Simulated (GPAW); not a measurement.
# Magnetic state of GdRh2 from several starts, part 2 of 2

A self-consistent run ends on one state, which hangs on the start. Several orders of GdRh2 are started in GPAW and their energies compared.

GPAW 26.7.0; PBE with U = 6 eV on Gd f; plane waves with GPAW's PAW setups, scalar-relativistic.

So far. Step 2 (Run 1 (ferro ++)): After 17 cycles the largest moment stands at 6.98 μB. Step 3 (Order 2, typed as antiferro q=(0,0,1/2) +-+-): It was cut off while still iterating. More time helps where the residual falls; where it has stalled, the mixing must change.

## Step 4: Start 3: antiferro q=(0,1/2,1/2) +-+-

An opposed order shows whether the pairs that it reverses prefer unlike signs.

This order needs a doubled cell of 12 atoms. Its mesh is chosen so that both cells sample the same points.

File order3.py:

```python
import json
import numpy as np
from ase import Atoms
from ase.parallel import paropen, parprint
from gpaw import GPAW

atoms = Atoms(['Gd', 'Gd', 'Gd', 'Gd', 'Rh', 'Rh', 'Rh', 'Rh', 'Rh', 'Rh', 'Rh', 'Rh'],
    cell=[[0.0, 3.76566928, 3.76566928],
         [7.53133857, 0.0, 7.53133857],
         [7.53133857, 3.76566928, 3.76566928]],
    scaled_positions=[[0.75, 0.0, 0.75],
         [0.75, 0.5, 0.75],
         [0.5, 0.0, 0.5],
         [0.5, 0.5, 0.5],
         [0.125, 0.75, 0.625],
         [0.125, 0.25, 0.625],
         [0.125, 0.25, 0.125],
         [0.125, 0.75, 0.125],
         [0.125, 0.0, 0.125],
         [0.125, 0.5, 0.125],
         [0.625, 0.0, 0.125],
         [0.625, 0.5, 0.125]],
    pbc=True,
    magmoms=[7.0, -7.0, 7.0, -7.0, 0.0, 0.0, 0.0, 0.0, 0.0, 0.0, 0.0, 0.0])
atoms.calc = GPAW(mode={'name': 'pw', 'ecut': 700},
    xc='PBE',
    kpts={'size': (8, 4, 8), 'gamma': True},
    occupations={'name': 'fermi-dirac', 'width': 0.05},
    convergence={'density': 1e-05, 'energy': 1e-05},
    maxiter=200,
    setups={'Gd': ':f,6.0'},
    symmetry={'tolerance': 1e-4},
    txt='order3.txt')
e = atoms.get_potential_energy(force_consistent=True)
res = {'free_energy': e, 'energy_sigma0': atoms.get_potential_energy(), 'fermi_energy': atoms.calc.get_fermi_level()}
res['moments'] = atoms.get_magnetic_moments().tolist()
res['total'] = atoms.get_magnetic_moment()
parprint('site moments (muB):', np.round(res['moments'], 3))
parprint(f"total moment: {res['total']:.3f} muB")
parprint(f'free energy: {e:.6f} eV')
atoms.calc.write('order3.gpw')
with paropen('results.json', 'w') as f:
    json.dump(res, f)
```

Launch:

```console
$ OMP_NUM_THREADS=1 mpirun -n 4 gpaw python order3.py > order3.log
```

Log:

```text
UserWarning: The angles between your unit-cell vectors are 30.0, 54.7 and 60.0 degrees.  Results may be wrong!  Please Niggli-reduce your unit-cell so that the angles are closer to 90 degrees:

  from ase.build import niggli_reduce
  niggli_reduce(atoms)

UserWarning: The angles between your unit-cell vectors are 30.0, 54.7 and 60.0 degrees.  Results may be wrong!  Please Niggli-reduce your unit-cell so that the angles are closer to 90 degrees:

  from ase.build import niggli_reduce
  niggli_reduce(atoms)

[...]
maximum number of iterations: 200

SCF iterations
|iter     |      energy | eigst |  dens |  magmom |
|---------|-------------|-------|-------|---------|
|iter:   1| -148.065822 | +1.36 |       |  -0.0000|
|iter:   2| -133.094693 | +0.30 | -0.83 |  -0.0000|
|iter:   3| -129.132478 | -0.36 | -1.06 |  -0.0000|
|iter:   4| -123.276373 | -0.02 | -1.14 |  +0.0000|
|iter:   5| -121.379893 | -0.08 | -1.36 |  +0.0000|
|iter:   6| -121.418759 | -0.53 | -1.61 |  -0.0000|
|iter:   7| -121.580883 | -1.24 | -1.86 |  +0.0000|
|iter:   8| -121.493055 | -1.85 | -2.02 |  +0.0000|
```

The program warns that the cell vectors are strongly skewed. A reduced cell would be the safer input.

The run was cut off at its time limit.

The skewed cell forces a large grid; a reduced cell would run far faster.

## Step 5: Start 4: no spin polarisation

A run without seeds gives the energy of the state without moments.

File nospin.py:

```python
import json
import numpy as np
from ase import Atoms
from ase.parallel import paropen, parprint
from gpaw import GPAW

atoms = Atoms(['Gd', 'Gd', 'Rh', 'Rh', 'Rh', 'Rh'],
    cell=[[0.0, 3.76566928, 3.76566928],
         [3.76566928, 0.0, 3.76566928],
         [3.76566928, 3.76566928, 0.0]],
    scaled_positions=[[0.75, 0.75, 0.75],
         [0.5, 0.5, 0.5],
         [0.125, 0.125, 0.625],
         [0.125, 0.625, 0.125],
         [0.125, 0.125, 0.125],
         [0.625, 0.125, 0.125]],
    pbc=True)
atoms.calc = GPAW(mode={'name': 'pw', 'ecut': 700},
    xc='PBE',
    kpts={'size': (8, 8, 8), 'gamma': True},
    occupations={'name': 'fermi-dirac', 'width': 0.05},
    convergence={'density': 1e-05, 'energy': 1e-05},
    maxiter=200,
    setups={'Gd': ':f,6.0'},
    symmetry={'tolerance': 1e-4},
    txt='nospin.txt')
e = atoms.get_potential_energy(force_consistent=True)
res = {'free_energy': e, 'energy_sigma0': atoms.get_potential_energy(), 'fermi_energy': atoms.calc.get_fermi_level()}
parprint(f'free energy: {e:.6f} eV')
atoms.calc.write('nospin.gpw')
with paropen('results.json', 'w') as f:
    json.dump(res, f)
```

Launch:

```console
$ OMP_NUM_THREADS=1 mpirun -n 4 gpaw python nospin.py > nospin.log
```

Log:

```text
free energy: -36.677920 eV

--- nospin.txt ---
Input parameters:
  mode=PW(ecut=700),
  convergence={'density': 1e-05, 'energy': 1e-05},
  kpts=MonkhorstPack(size=(8, 8, 8), gamma=True),
  maxiter=200,
  occupations=Occupations(name='fermi-dirac', width=0.05),
  setups={'Gd': ':f,6.0'},
  symmetry=Symmetry(tolerance=0.0001),
  xc=XC(name='PBE')

Diagonalizing LCAO Hamiltonian
Converting LCAO to pw mode

[...]
|        ... |               |           |
|         38 |        10.440 |     2.000 |
|         39 |        10.535 |     1.999 |
|         40 |        10.565 |     1.998 |
|         41 |        10.565 |     1.998 |
[...]
|         51 |        12.460 |     0.000 |
|         52 |        12.460 |     0.000 |
|         53 |        12.460 |     0.000 |
|        ... |               |           |
|         61 |        14.923 |     0.000 |

No gap
No difference between direct/indirect transitions

[key lines of the parts left out:]
Free energy:     -36.677920
Converged in 29 steps
dipole moment: (-26.844444, -26.844444, -26.844444)  # |e|*Ang
Fermi level: 10.922
```

Hardware: 4 MPI ranks.

Read from the output:

* final state: non-magnetic (no spin polarisation)

It lies 12029 meV a seeded atom over the first start.

## Step 6: Energies of the orders

These are free energies at a smearing of 0.05 eV, so its entropy term is in the differences. They are divided by the number of seeded atoms, so that cells of unlike size compare. Wavevectors q in the names are fractions of the reciprocal vectors of the first run's cell.

Orders:

| start | final state | typed order kept | energy over the lowest (meV a seeded atom) | largest site moment (μB) | net moment (μB a primitive cell) | mesh matched |
| --- | --- | --- | --- | --- | --- | --- |
| ferro ++ | ferromagnetic | yes | 0 | 6.983 | 14.04 | yes |
| no spin polarisation | non-magnetic | - | 12029 | 0 | 0 | yes |

## Step 7: Summary of results

```yaml
lower_run: with moments
largest_site_moment: 6.98 μB
next_state: non-magnetic, 12029 meV a seeded atom higher
run_without_spin_seeds_over_the_lowest: 12029 meV a seeded atom
```

In words: No opposed order could be compared. The parallel start holds moments up to 6.98 μB. 2 starts gave no converged result and are missing from the ranking; a lower order may hide there. Under a U a spinless open shell is left with part-filled orbitals, which the U penalises, so its energy is no clean measure of what the moments gain. No antiferromagnetic order was obtained, so the session says nothing on how the moments order. The f shell is half filled, so the spin-only picture is fair.

[Logs and program files are shortened in this print: banners, set-up blocks, solver, clock and traceback lines can be left out without a mark of their own.]

[Logs are printed without paths, hosts, clocks, repeated set-up lines and the standing remarks that a program may print on its own settings, such as how far it seeks lower states.]

[Hosts, paths, dates, database ids (printed as entryN), source tags and the programs' standing remarks are cut or masked in the printed files.]

[Where a cell is said to come from a database of computed structures, the database is the Materials Project.]
